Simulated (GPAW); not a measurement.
```xyz
2
Lattice="0.000 2.725 2.725 2.725 0.000 2.725 2.725 2.725 0.000" Properties=species:S:1:pos:R:3 pbc="T T T" subject="Optical response of GaP" method="DFT, PBE, plane-wave PAW (GPAW data sets), scalar-relativistic, RPA, optical limit (and 1 further level or step)" program="GPAW 26.7.0" settings_of_one_run="response mesh 13×13×13, line width 0.12 eV, local field cutoff 70 eV, cutoff 550 eV, RPA kernel" cost="2 runs, 69 s in all on 1 thread of Arm Neoverse V1, shared host (the runs of this entry)" notes="Excitons and phonon-assisted transitions are missing; PBE gaps are as a rule too small, which pulls the onset down and ε∞ up. Distinct maxima of Im ε, read by a parabola through the highest points, lie at 2.86 eV (10), 3.62 eV (11), 4.46 eV (22) and 5.08 eV (20)." electronic_dielectric_constant_eps_infinity_mean_over_x_y_and_z_by_symmetry_where_fewer_were_run_rpa="9.40" main_peak_of_im_epsilon_first_axis="4.46 eV"
Ga    0.000    0.000    0.000
P     4.088    4.088    4.088
```

[Machine, clock and banner lines and Python warnings are left out of the logs.]

[Logs are printed without paths, hosts, clocks, repeated set-up lines and the standing remarks that a program may print on its own settings, such as how far it seeks lower states.]

[Hosts, paths, dates, database ids (printed as entryN), source tags and the programs' standing remarks are cut or masked in the printed files.]
